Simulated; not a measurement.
# The g tensor of FeClO, calculated

Aim: the g tensor that the resonance of FeClO should show and the anisotropy of its spins, with the hyperfine coupling at the magnetic ion.

Method: DFT, PBE+U, plane-wave PAW, PAW set soft_2, collinear spin, scalar-relativistic.

The database entry behind the starting cell differs from later determinations by our own check (an axis about 3.3 % short against later determinations), so it need not match the best structure at ambient conditions.

In doubt: on Fe and Co compounds r2SCAN can change the orbital order between nearby geometries, unless the shell is half filled (in some of the runs), which bears on forces and vibrations.

### 1. The starting structure

Symmetry: Pmmn, No. 59, orthorhombic system. The conventional cell has a = 3.300 Å, b = 3.750 Å, c = 7.650 Å, α = 90.00°, β = 90.00°, γ = 90.00°. Nearest to Fe lie 4 O at 1.88 to 2.15 Å and 2 Cl at 2.29 Å. Nearest to Cl lie 2 Fe at 2.29 Å. O has 4 Fe at 1.88 to 2.15 Å nearest. Farther neighbours and most contacts between anions are not listed.

The structure is an entry of the Crystallography Open Database.

The 2 Fe moments of the cell that is run start parallel. In a paramagnet exchange averages the ions' tensors into one line, which the cell's tensor stands for; it tells nothing where the spins pair up instead.

### 2. Spin density and spin-orbit coupling

One collinear run gives the spin density, also at the nuclei; a second pass then couples the two spin channels by spin-orbit coupling for several directions of the moment, which gives orbital moments and direction energies. U = 4 eV on Fe is meant to offset the tendency of semilocal functionals to spread the spin.

The input, input.yaml:

```yaml
crystal:
  lattice:
    - [3.3, 0.0, 0.0]
    - [0.0, 3.75, 0.0]
    - [0.0, 0.0, 7.65]
  atoms:
    - { symbol: Fe, position: [0.5, 0.0, 0.903], spin: 5.0 }
    - { symbol: Fe, position: [0.0, 0.5, 0.097], spin: 5.0 }
    - { symbol: Cl, position: [0.0, 0.0, 0.695] }
    - { symbol: Cl, position: [0.5, 0.5, 0.305] }
    - { symbol: O, position: [0.0, 0.0, 0.083] }
    - { symbol: O, position: [0.5, 0.5, 0.917] }
magnetization:
  spin_polarized: true
kpoints:
  mp_grid: { grid: [6, 5, 3] }
scf:
  lower_state_search: "off"
  occupations: { method: fermi_dirac, width: 0.01 }
hamiltonian:
  xc: pbe
  hubbard: [{ species: Fe, l: d, u_eff: 4 }]
output:
  efg:
    contact_densities: true
    quadrupole_moments_barn: { Cl: -0.08112, O: -0.02558 }
  forces: true
  eigenstates:
    nscf_kmesh: { grid: [6, 5, 3] }
    top_band: c51
    magnetocrystalline_anisotropy:
      directions:
# [... lines on directions and stored grids left out ...]
```

Command:

```bash
dft run input.yaml --threads 2 --pin off --max-ram 5120MiB --backend cpu --events-out ev --progress --plain --runs-dir out
```

Numbers of over 12 decimals in the logs are rounded to 6 here.

What it wrote:

```text
[...]
Engine: dft, aarch64-unknown-linux-gnu
Pseudopotentials: kind: paw
Pseudopotential: Fe, paw, valence charge 16, recommended cutoff 420 eV (normal), Fe.paw
Pseudopotential: Cl, paw, valence charge 7, recommended cutoff 420 eV (normal), Cl.paw
Pseudopotential: O, paw, valence charge 6, recommended cutoff 420 eV (normal), O.paw
Functional definition: PBE
  parameter kappa = 0.804
  parameter beta = 0.066725
  exchange = pbe_x(kappa = kappa, mu = beta*pi^2/3)
  correlation = pbe_c(beta = beta)
Crystal: 6 atoms, lattice volume = 94.669 Å³
Basis set: ecut = 420 eV, 1847 PW (Γ), exchange–correlation on 48×54×108 points (8 copies of the dense FFT grid, shifted against one another)
Bands: 41, of which v1, the nominal top of the filled ones, is band 29 counted from 1 (28 counted from 0)
Symmetry: 8 space group operations
Space group: Pmmn (ITA 59), of the structure as read, at distance tolerance 4.6e-5 Å
Magnetic group: BNS 59.405 (UNI 503), of the structure as read, at distance tolerance 4.6e-5 Å
k-points: 24 of 90
Non-local potential: Fe, projectors of the file, l = 0: 3, l = 1: 2, l = 2: 3, l = 3: 1
Non-local potential: Cl, projectors of the file, l = 0: 2, l = 1: 2, l = 2: 2
Non-local potential: O, projectors of the file, l = 0: 2, l = 1: 2, l = 2: 1
PAW form: soft (Blöchl's): semilocal exchange-correlation on the pseudo side does not see the compensation charge
PAW one-centre angular grid: Fe, 590 points (default); XC on 64 Gauss nodes
PAW one-centre angular grid: Cl, 110 points (default); XC on 64 Gauss nodes
PAW one-centre angular grid: O, 110 points (default); XC on 64 Gauss nodes
Initial density: superposition of atomic densities (chi_scale 0.1, normalization cell, long waves kept (reshape's long-wave potential 0.30 eV rms))
Starting moments: Σ|m| = 10 μB on 2 of 6 sites
Initial wavefunctions: pseudopotential atomic-orbital guess
Functional: x = pbe(κ = 0.804, μ = 0.219515), c = pbe(β = 0.066725)
SCF iter   1: F=—  HF=-12250.252273 eV  |F-HF|=—  |Δ(HF+E_count)|=         —  Δρ=5.00e-2 (↑2.97e-2 ↓5.00e-2)  dr2=3.21e0  dr2_m=9.31e-1  M=9.916 μB ∫|m|=9.916 μB  β_m=0.30  ethr=3.10e-3  ⟨swp⟩=7.1  Hψ=8183  notcnv=0
preconditioner: auto → Resta (q_TF=auto, 2.514 Å⁻¹)  ε∞=4.6  [insulator: Δε(μ)=0.052 eV  Ē_g=12.992 eV  σ=0.010 eV  W_gap=0.50  n_scr=22 (ndim 8)  ℏωp=24.7 eV  f_vac=0.146  D(μ)=2.19/eV (n_scr^D=12)  ε∞_Penn≈4.6]
spin=Collinear: Resta preconditioning applied to the charge; magnetization (m = ρ↑ − ρ↓) channel mixes plain (no charge-response kernel on spin).
SCF iter   2: F=—  HF=-12250.575600 eV  |F-HF|=—  |Δ(HF+E_count)|=   3.23e-1  Δρ=2.43e-2 (↑2.43e-2 ↓2.34e-2)  dr2=6.41e-1  dr2_m=3.24e-1  M=10.000 μB ∫|m|=10.000 μB  β_m=0.30  ethr=3.10e-3  ⟨swp⟩=2.1  Hψ=3127  notcnv=0  defer=218
SCF iter   3: F=—  HF=-12250.906419 eV  |F-HF|=—  |Δ(HF+E_count)|=   3.31e-1  Δρ=2.00e-2 (↑1.66e-2 ↓2.00e-2)  dr2=2.16e-1  dr2_m=2.19e-1  M=10.000 μB ∫|m|=10.000 μB  β_m=0.30  ethr=1.10e-3  ⟨swp⟩=2.0  Hψ=2667  notcnv=0  defer=219
SCF iter   4: F=—  HF=-12251.107934 eV  |F-HF|=—  |Δ(HF+E_count)|=   2.02e-1  Δρ=1.30e-2 (↑1.22e-2 ↓1.30e-2)  dr2=3.67e-2  dr2_m=1.23e-1  M=10.000 μB ∫|m|=10.000 μB  β_m=0.30  ethr=3.72e-4  ⟨swp⟩=2.7  Hψ=3148  notcnv=0  defer=219
SCF iter   5: F=—  HF=-12251.207220 eV  |F-HF|=—  |Δ(HF+E_count)|=   9.93e-2  Δρ=9.79e-3 (↑9.33e-3 ↓9.79e-3)  dr2=5.18e-3  dr2_m=7.77e-2  M=10.000 μB ∫|m|=10.000 μB  β_m=0.30  ethr=6.33e-5  ⟨swp⟩=2.5  Hψ=3360  notcnv=0  defer=219
SCF iter   6: F=—  HF=-12251.259388 eV  |F-HF|=—  |Δ(HF+E_count)|=   5.22e-2  Δρ=7.71e-3 (↑7.51e-3 ↓7.71e-3)  dr2=2.31e-3  dr2_m=4.98e-2  M=10.000 μB ∫|m|=10.001 μB  β_m=0.30  ethr=8.93e-6  ⟨swp⟩=2.5  Hψ=3466  notcnv=0  defer=219
SCF iter   7: F=—  HF=-12251.287938 eV  |F-HF|=—  |Δ(HF+E_count)|=   2.86e-2  Δρ=6.34e-3 (↑5.80e-3 ↓6.34e-3)  dr2=1.32e-3  dr2_m=3.18e-2  M=10.000 μB ∫|m|=10.001 μB  β_m=0.30  ethr=3.99e-6  ⟨swp⟩=2.1  Hψ=3443  notcnv=0  defer=219
Mixer restart at iter 7: flushing history
spin-set hold released at iteration 7 (site moments contracting): the magnetisation degrees of freedom join the quasi-Newton model from the next iteration; the mixer history was flushed
SCF iter   8: F=—  HF=-12251.304129 eV  |F-HF|=—  |Δ(HF+E_count)|=   1.62e-2  Δρ=5.25e-3 (↑4.51e-3 ↓5.25e-3)  dr2=1.87e-3  dr2_m=2.04e-2  M=10.000 μB ∫|m|=10.001 μB  β_m=0.61  ethr=2.28e-6  ⟨swp⟩=2.1  Hψ=3267  notcnv=0  defer=219
SCF iter   9: F=—  HF=-12251.326654 eV  |F-HF|=—  |Δ(HF+E_count)|=   2.25e-2  Δρ=1.05e-3 (↑1.05e-3 ↓9.02e-4)  dr2=2.04e-3  dr2_m=8.10e-5  M=10.000 μB ∫|m|=10.002 μB  β_m=0.58  ethr=2.28e-6  ⟨swp⟩=3.1  Hψ=4285  notcnv=0  defer=219
SCF iter  10: F=—  HF=-12251.326372 eV  |F-HF|=—  |Δ(HF+E_count)|=   2.81e-4  Δρ=7.33e-4 (↑1.82e-4 ↓7.33e-4)  dr2=5.69e-4  dr2_m=1.30e-4  M=10.000 μB ∫|m|=10.002 μB  β_m=0.62  ethr=2.28e-6  ⟨swp⟩=2.1  Hψ=3530  notcnv=0  defer=218
SCF iter  11: F=—  HF=-12251.326362 eV  |F-HF|=—  |Δ(HF+E_count)|=   1.02e-5  Δρ=1.83e-4 (↑1.33e-4 ↓1.83e-4)  dr2=4.88e-5  dr2_m=1.25e-5  M=10.000 μB ∫|m|=10.003 μB  β_m=0.72  ethr=9.80e-7  ⟨swp⟩=2.1  Hψ=2435  notcnv=0  defer=218
SCF iter  12: F=—  HF=-12251.326364 eV  |F-HF|=—  |Δ(HF+E_count)|=   1.93e-6  Δρ=7.34e-5 (↑3.16e-5 ↓7.34e-5)  dr2=5.57e-6  dr2_m=1.00e-6  M=10.000 μB ∫|m|=10.003 μB  β_m=0.68  ethr=8.42e-8  ⟨swp⟩=2.0  Hψ=2648  notcnv=0  defer=218
SCF iter  13: F=—  HF=-12251.326365 eV  |F-HF|=—  |Δ(HF+E_count)|=   1.37e-6  Δρ=1.46e-5 (↑7.79e-6 ↓1.46e-5)  dr2=2.73e-7  dr2_m=4.99e-8  M=10.000 μB ∫|m|=10.003 μB  β_m=0.84  ethr=9.60e-9  ⟨swp⟩=2.2  Hψ=2697  notcnv=0  defer=218
SCF iter  14: F=-12251.326366 eV  HF=-12251.326366 eV  |F-HF|=1.88e-8  |Δ(HF+E_count)|=   4.48e-7  Δρ=4.46e-6 (↑2.29e-6 ↓4.46e-6)  dr2=4.52e-8  dr2_m=2.56e-9  M=10.000 μB ∫|m|=10.003 μB  ethr=1.72e-10  ⟨swp⟩=16.2  Hψ=14015  notcnv=0
SCF 1 converged in 14 iterations: F = -12251.326366 eV  dr2 = 4.52e-8
  greatest PAW one-centre occupation: 1.003 electrons in one spin orbital (limit 2), on the Fe atom at site 1 (counted from 0), in its partial waves of l = 1
NSCF: frozen V_eff on 24 k-points
Magnetocrystalline anisotropy: 0 of 24 k-points coupled
Magnetocrystalline anisotropy: 24 of 24 k-points coupled
SCF converged after 14 iterations
Magnetization: 10.0000 μB (34.0000 up, 24.0000 down)
Absolute magnetization: 10.0025 μB (∫|ρ↑−ρ↓|, with the PAW one-centre terms)
Spin contamination: 0.0088 ħ² per cell (⟨S²⟩ above its minimum at these occupations)
Per-site moments (μB) at R_I (Å): [(3.746526, 0.774698), (3.746526, 0.774698), (0.237556, 0.945554), (0.237556, 0.945554), (0.417576, 0.774698), (0.417576, 0.774698)]
Free energy (F): -12251.326366 eV
Harris-Foulkes:  -12251.326366 eV  (|F-HF|=1.88e-8)
Internal energy: -12251.326366 eV  (E = F + TS)
E sigma→0 (E₀):  -12251.326366 eV
Fermi energy:    6.806966 eV
[...]
--- Forces (eV/Å), atoms counted from 1 ---
  atom   1  Fe     0.00000000     0.00000000    -0.52030478
  atom   2  Fe     0.00000000     0.00000000     0.52030478
  atom   3  Cl     0.00000000     0.00000000    -1.75261644
  atom   4  Cl     0.00000000     0.00000000     1.75261644
  atom   5  O      0.00000000     0.00000000    -1.08069581
  atom   6  O      0.00000000     0.00000000     1.08069581
  max |Σ_I F_I| component: 2.22e-16 eV/Å
--- PAW observables at the nuclei: V_zz in 10²¹ V/m², potentials from the cell's mean, atoms counted from 1 ---
  atom   1  Fe V_zz =    -8.910579   η = 0.2868   by run symmetry: allowed
            electrostatic potential = -3199.077661 V   contact ρ = 100572.270211 e/Å³   contact ρ_s (e/Å³): all electrons -2.387871, valence +7.663516
  atom   2  Fe V_zz =    -8.910579   η = 0.2868   by run symmetry: allowed
            electrostatic potential = -3199.077661 V   contact ρ = 100572.270211 e/Å³   contact ρ_s (e/Å³): all electrons -2.387871, valence +7.663516
  atom   3  Cl V_zz =   -10.197399   η = 0.3233   by run symmetry: allowed   C_q = +20.0019 MHz
            electrostatic potential = -1776.372983 V   contact ρ = 24096.094355 e/Å³   contact ρ_s (e/Å³): all electrons +1.235135, valence +1.311549
  atom   4  Cl V_zz =   -10.197399   η = 0.3233   by run symmetry: allowed   C_q = +20.0019 MHz
            electrostatic potential = -1776.372983 V   contact ρ = 24096.094355 e/Å³   contact ρ_s (e/Å³): all electrons +1.235135, valence +1.311549
  atom   5  O  V_zz =    -2.166264   η = 0.7788   by run symmetry: allowed   C_q = +1.3399 MHz
            electrostatic potential = -621.402583 V   contact ρ = 2157.486530 e/Å³   contact ρ_s (e/Å³): all electrons +2.264481, valence +2.899821
  atom   6  O  V_zz =    -2.166264   η = 0.7788   by run symmetry: allowed   C_q = +1.3399 MHz
            electrostatic potential = -621.402583 V   contact ρ = 2157.486530 e/Å³   contact ρ_s (e/Å³): all electrons +2.264481, valence +2.899821
--- Band table (eV; the first three rows and the last of 48) ---
[...]
Occupation matrices written to <dir>
```

The job ended after 75 s (2 threads of Arm Neoverse V2, shared host; peak memory 0.59 GiB; 2.4 min of CPU time).

The cell carries 10.00 μB, S = 5/2 on each ion. Fe (atom 2) has 4 O + 2 Cl at 1.88 to 2.29 Å round it and 3.75 μB in its sphere.

Energies and orbital moments by direction:

| direction | energy (meV) | orbital moment (μB) | on atom 1 (μB) |
| --- | --- | --- | --- |
| [1 0 0] | 0.0000 | 0.0501 | 0.0191 |
| [0 1 0] | -1.6633 | 0.0636 | 0.0267 |
| [0 0 1] | 0.2132 | 0.0498 | 0.0191 |
| [1 1 0] | -0.8491 | 0.0568 | 0.0229 |
| [1 0 1] | 0.1116 | 0.0501 | 0.0191 |
| [0 1 1] | -0.7448 | 0.0567 | 0.0229 |
| [1 1 1] | -0.4977 | 0.0546 | 0.0217 |

With g(n) = 2.0023 + L(n)/S, L and S summed over the cell's ions (S = 5), fitted to a symmetric tensor and averaged over the point group, the principal values are:

| g | axis x | axis y | axis z |
| --- | --- | --- | --- |
| 2.0123 | 0.00 | 0.00 | 1.00 |
| 2.0123 | 1.00 | 0.00 | 0.00 |
| 2.0150 | 0.00 | 1.00 | 0.00 |

The direction energies per ion, fitted to a tensor and divided by S(S − 1/2), give D = -1.43 cm⁻¹ (-42.8 GHz), E = -0.086 cm⁻¹ (-2.58 GHz).

Isotropic hyperfine couplings from the spin density at the nuclei:

| atom | nucleus | atoms with this value | A_iso (MHz) |
| --- | --- | --- | --- |
| 5 | ¹⁷O | 2 | -40.6 |
| 3 | ³⁵Cl | 2 | 16.0 |
| 1 | ⁵⁷Fe | 2 | -10.2 |

The ion's own value rests on core polarisation and comes out too small in this program at this level.

### 3. Levels and settings side by side

No level is known beforehand to be right for these quantities, so numerical settings and the positions are varied. Left out: PBE, LDA and r2SCAN, where the moment isn't a whole number.

Times are on 2 threads of Arm Neoverse V2, shared host.

| run | mesh | time | moment (μB) | g₁ | g₂ | g₃ | D (MHz) | A_iso ⁵⁷Fe (MHz) | A_iso ¹⁷O (MHz) |
| --- | --- | --- | --- | --- | --- | --- | --- | --- | --- |
| PBE+U Fe 4 eV | 6×5×3 | 75 s | 5.00 | 2.0123 | 2.0123 | 2.0150 | -42796 | -10.2 | -40.6 |
| PBE+U Fe 4 eV, relaxed positions | 6×5×3 | 71 s | 5.00 | 2.0123 | 2.0126 | 2.0142 | 18591 | -13.0 | -41.7 |
| PBE+U Fe 4 eV, cutoff 750 eV | 6×5×3 | 89 s | 5.00 | 2.0122 | 2.0123 | 2.0150 | -42540 | -10.3 | -40.7 |

### 4. A run with a fault

One setting is now spoilt on purpose, to see whether the program objects and how far the results move.

input.yaml, as its differences from that of step 2:

```diff
@@ -29,3 +29,3 @@
     nscf_kmesh: { grid: [6, 5, 3] }
-    top_band: c51
+    top_band: c10
     magnetocrystalline_anisotropy:
```

What it wrote:

```text
[...]
[... 10 set-up lines as in the run before ...]
Crystal: 6 atoms, lattice volume = 94.669 Å³
Basis set: ecut = 420 eV, 1847 PW (Γ), exchange–correlation on 48×54×108 points (8 copies of the dense FFT grid, shifted against one another)
Bands: 41, of which v1, the nominal top of the filled ones, is band 29 counted from 1 (28 counted from 0)
[... 2 set-up lines as in the run before ...]
[...]
atom   1  Fe V_zz =    -8.910581   η = 0.2868   by run symmetry: allowed
            electrostatic potential = -3199.077661 V   contact ρ = 100572.270206 e/Å³   contact ρ_s (e/Å³): all electrons -2.387872, valence +7.663515
  atom   2  Fe V_zz =    -8.910581   η = 0.2868   by run symmetry: allowed
            electrostatic potential = -3199.077661 V   contact ρ = 100572.270206 e/Å³   contact ρ_s (e/Å³): all electrons -2.387872, valence +7.663515
[...]
atom   6  O  V_zz =    -2.166264   η = 0.7788   by run symmetry: allowed   C_q = +1.3399 MHz
            electrostatic potential = -621.402582 V   contact ρ = 2157.486529 e/Å³   contact ρ_s (e/Å³): all electrons +2.264482, valence +2.899822
--- Band table (eV; the first three rows and the last of 48) ---
[...]
Occupation matrices written to <dir>
Error: eigenstates: no magnetocrystalline anisotropy is made: the bands end 8.0 eV over the Fermi level, and the spin–orbit coupling is known for bands that end 20 eV over it or higher: raise output.eigenstates.top_band. The table stands
[key lines of the parts left out:]
SCF converged after 14 iterations
Magnetization: 10.0000 μB (34.0000 up, 24.0000 down)
Free energy (F): -12251.326366 eV
Fermi energy:    6.806966 eV
```

The job ended after 13 s (2 threads; peak memory 0.52 GiB).

The run ended with the error above. The fault: the empty bands end far under 20 eV over the Fermi level. The fix: ask for empty bands up to 20 eV above the Fermi level.

### 5. Summary of results

- spin: S = 5/2 on Fe (as for Fe³⁺ high-spin d⁵), 4 O + 2 Cl at 1.88 to 2.29 Å
- g: ⊥ 2.0123, ∥ 2.0150
- D: -1.43 cm⁻¹ (-42.8 GHz)
- E: -0.086 cm⁻¹ (-2.58 GHz)
- A_iso on O, atom 5: -40.6 MHz (¹⁷O)
- A_iso on Cl, atom 3: 16.0 MHz (³⁵Cl)
- A_iso on Fe, atom 1: -10.2 MHz (⁵⁷Fe)

As a paramagnet of local spins, FeClO has S = 5/2 on each ion and g = ⊥ 2.0123, ∥ 2.0150, with D = -1.43 cm⁻¹ (-42.8 GHz) (PBE+U Fe 4 eV); the run puts the contact coupling on Fe at -10 MHz. The shift from the free-electron value is small, as for a half-filled shell without orbital momentum. The run with cutoff 750 eV moves g by 0.0001. Relaxing the positions moves the mean g by -0.0002 and D from -42796 to 18591 MHz. Forces of up to 1.8 eV/Å remain on the given positions, so the site's shape, and with it g and the couplings, may be off. Orbital moments are counted in the atomic spheres alone. The contact coupling of a d ion comes from core polarisation, which the runs underestimate, at times by more than half, by the functional and perhaps by the program's treatment of the core; the orbital part of the hyperfine coupling isn't included. The parallel pattern is a device, not a claim about the crystal's order. In it the couplings also hold the fields sent by neighbouring ions, which cancel in part in other patterns, so they aren't those of a dilute ion. In a concentrated magnet the direction energies also hold anisotropic exchange.

[Logs are printed without paths, hosts, clocks, repeated set-up lines and the standing remarks that a program may print on its own settings, such as how far it seeks lower states.]

[Hosts, paths, dates, database ids (printed as entryN), source tags and the programs' standing remarks are cut or masked in the printed files.]

[A later check with an all-electron program, on Mn²⁺ in one crystal, gave about the same coupling, so for Mn the shortfall against experiment is probably not the program's treatment of the core; other ions were not checked so.]
